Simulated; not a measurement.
## BaZrS3 (Pnma): spin-orbit coupling beyond the local functionals

Wanted: gaps of BaZrS3 (Pnma) with and without spin-orbit coupling, with cost.

Calculated with an electronic-structure code; density functionals with and without spin-orbit coupling, plane waves, PAW.

**What was measured.**

- Gap 1.73 eV: direct optical gap from UV-vis absorption; UV-vis diffuse reflectance; powder (sulfurized BaZrO3 powder, absorption tail present) (“Chalcogenide Perovskites- an Emerging Class of Ionic Semiconductors”, 2016, arxiv:1610.04882).

- Gap 1.9 ± 0.1 eV: direct gap from photoconductivity absorption edge; photoconductivity spectroscopy; film (epitaxial MBE film on LaAlO3, before selenization) (“A Processing Route to Chalcogenide Perovskites Alloys with Tunable Band Gap via Anion Exchange”, 2024, arxiv:2403.09016).

- Gap 1.82 ± 0.08 eV: direct gap from photoconductivity onset; photoconductivity spectroscopy; film on LaAlO3 (“A new semiconducting perovskite alloy system made possible by gas-source molecular beam epitaxy”, 2022, arxiv:2211.10787).

- Gap 1.81 eV: optical gap from PL peak; photoluminescence, 532 nm excitation; 300 K; ceramic (polished polycrystalline pellet) (“Band-Gap Control via Structural and Chemical Tuning of Transition Metal Perovskite Chalcogenides”, 2018, arxiv:1804.09362).

- Gap 1.75 eV: optical gap from absorption onset and PL maximum at 710 nm; optical absorption and photoluminescence; 300 K; film (polycrystalline film about 230 nm thick on quartz, sulfurized from BaZrO3) (“An Environmentally Stable and Lead-Free Chalcogenide Perovskite”, 2019, arxiv:1912.07082).

Most raw output is cut from this account.

## 1. Set-up

It takes space group Pnma (No. 62, orthorhombic). Conventional cell: a = 7.046 Å, b = 9.975 Å, c = 7.062 Å, α = 90.00°, β = 90.00°, γ = 90.00°. Nearest to Ba lie 10 S at 3.14 to 3.96 Å. Nearest to Zr lie 6 S at 2.54 to 2.55 Å. Nearest to S lie 2 Zr at 2.54 Å and 4 Ba at 3.14 to 3.96 Å. S has 2 Zr at 2.54 to 2.55 Å and 3 Ba at 3.15 to 3.44 Å nearest. Farther neighbours and most contacts between anions are not listed.

Geometry: measured lattice cell, ions relaxed with PBE; the structure entry is the Materials Project's. The runs that relaxed it are not among those shown. Spin-orbit coupling is left out unless a step names it. The default PAW set here is soft_2. Its files were made with PBE.

## 2. HSE06, 2×2×2 mesh

This step: DFT, HSE06, plane waves, PAW.

The input, input.yaml:

```yaml
crystal:
  lattice:
    - [7.0463, 0.0, 0.0]
    - [0.0, 9.9753, 0.0]
    - [0.0, 0.0, 7.0625]
  atoms:
    - { symbol: Ba, position: [0.0463411111, 0.25, 0.0081900975] }
    - { symbol: Ba, position: [0.4536588889, 0.75, 0.5081900975] }
    - { symbol: Ba, position: [0.5463411111, 0.25, 0.4918099025] }
    - { symbol: Ba, position: [0.9536588889, 0.75, 0.9918099025] }
    - { symbol: Zr, position: [0.0, 0.0, 0.5] }
    - { symbol: Zr, position: [0.5, 0.0, 0.0] }
    - { symbol: Zr, position: [0.5, 0.5, 0.0] }
    - { symbol: Zr, position: [0.0, 0.5, 0.5] }
    - { symbol: S, position: [0.9943131868, 0.25, 0.5668202799] }
    - { symbol: S, position: [0.5056868132, 0.75, 0.0668202799] }
    - { symbol: S, position: [0.4943131868, 0.25, 0.9331797201] }
    - { symbol: S, position: [0.0056868132, 0.75, 0.4331797201] }
    - { symbol: S, position: [0.2103260493, 0.9653440677, 0.7886856955] }
    - { symbol: S, position: [0.2896739507, 0.0346559323, 0.2886856955] }
    - { symbol: S, position: [0.7103260493, 0.5346559323, 0.7113143045] }
    - { symbol: S, position: [0.7896739507, 0.4653440677, 0.2113143045] }
    - { symbol: S, position: [0.7896739507, 0.0346559323, 0.2113143045] }
    - { symbol: S, position: [0.7103260493, 0.9653440677, 0.7113143045] }
    - { symbol: S, position: [0.2896739507, 0.4653440677, 0.2886856955] }
    - { symbol: S, position: [0.2103260493, 0.5346559323, 0.7886856955] }
kpoints:
  mp_grid: { grid: [2, 2, 2] }
  band_path:
    path:
      - [0.0, 0.0, 0.0]
      - [0.5, 0.0, 0.0]
      - [0.5, 0.5, 0.0]
      - [0.0, 0.5, 0.0]
      - [0.0, 0.0, 0.5]
      - [0.5, 0.0, 0.5]
      - [0.5, 0.5, 0.5]
      - [0.0, 0.5, 0.5]
    npoints: 1
hamiltonian:
  xc: hse06
scf:
  occupations: { method: fixed }
  n_extra_bands: 10
output:
  eigenvalues: true
```

Run with:

```bash
dft run input.yaml --threads 3 --pin off --max-ram 92160MiB --backend cuda --events-out ev --progress --plain --runs-dir out --devices 1 --max-vram 13GiB
```

Elapsed: 66 s, on 1 × NVIDIA H100 80GB HBM3 (shared by 6 runs) with 3 threads of AMD EPYC 7R13 (Zen 3), shared host; peak memory 1.9 GiB.

This step gave:

```
gap                     : 1.772 eV
valence top at          : Γ
conduction bottom at    : Γ
least direct gap        : 1.772 eV
exact-exchange fraction : 0.25
```

The gap is direct, at Γ.

## 3. HSE06+SOC, 2×2×2 mesh

The many-body steps leave out spin-orbit coupling, so its effect is taken from a two-component run, with twice the bands.

This step: DFT, HSE06 with spin-orbit coupling, plane waves, PAW.

Changes to input.yaml since step 2:

```diff
@@ -43,3 +43,6 @@
   occupations: { method: fixed }
-  n_extra_bands: 10
+  n_extra_bands: 20
+magnetization:
+  noncollinear: true
+  spin_orbit: true
 output:
```

Run time: 5.4 min. Hardware: 1 × NVIDIA H100 80GB HBM3 (shared by 6 runs) with 3 threads; peak memory 4.4 GiB; 11 min of CPU time.

Numbers from this step:

```
gap                     : 1.730 eV
valence top at          : Γ
conduction bottom at    : Γ
least direct gap        : 1.730 eV
exact-exchange fraction : 0.25
```

The gap stands −0.04 eV against HSE06.

## 4. Together

Times are wall times on 1 × NVIDIA H100 80GB HBM3 (shared by 6 runs) with 3 threads of AMD EPYC 7R13 (Zen 3), shared host, good to a factor of about two.

```tsv
level	gap (eV)	with coupling (eV)	change (eV)	time	with coupling
HSE06	1.77	1.73	−0.04	66 s	5.4 min
```

## 5. Summary of results

- HSE06: 1.77 eV
- HSE06+SOC: 1.73 eV

What this shows: Spin-orbit coupling changes the gap by −0.04 eV and the least direct gap by −0.04 eV. Against experiment, by HSE06+SOC: the direct gap of 1.73 eV lies +0.0004 eV from the measured 1.73 eV (direct, 2016); the gap of 1.73 eV lies −0.17 eV from the measured 1.9 ± 0.1 eV (transport, 2024); the gap of 1.73 eV lies −0.09 eV from the measured 1.82 ± 0.08 eV (transport, on LaAlO3, 2022); the direct gap of 1.73 eV lies −0.08 eV from the measured 1.81 eV (exciton, 300 K, 2018); the direct gap of 1.73 eV lies −0.02 eV from the measured 1.75 eV (exciton, 300 K, 2019). An exciton line or allowed optical edge lies below the quasiparticle gap by the binding energy; a forbidden edge can push the onset above it. The lattice is static and excitons are left out.

[Paths, hosts, dates, memory and timing lines, banners, echoed tables and standing remarks are left out of the program output.]

[Logs are printed without paths, hosts, clocks, repeated set-up lines and the standing remarks that a program may print on its own settings, such as how far it seeks lower states.]

[Runs of the session that timed out or met a known fault of the program may be left out.]

[Cells called generated may have been cut or substituted from an entry of the Crystallography Open Database or the Materials Project.]

[Hosts, paths, dates, database ids (printed as entryN), source tags and the programs' standing remarks are cut or masked in the printed files.]
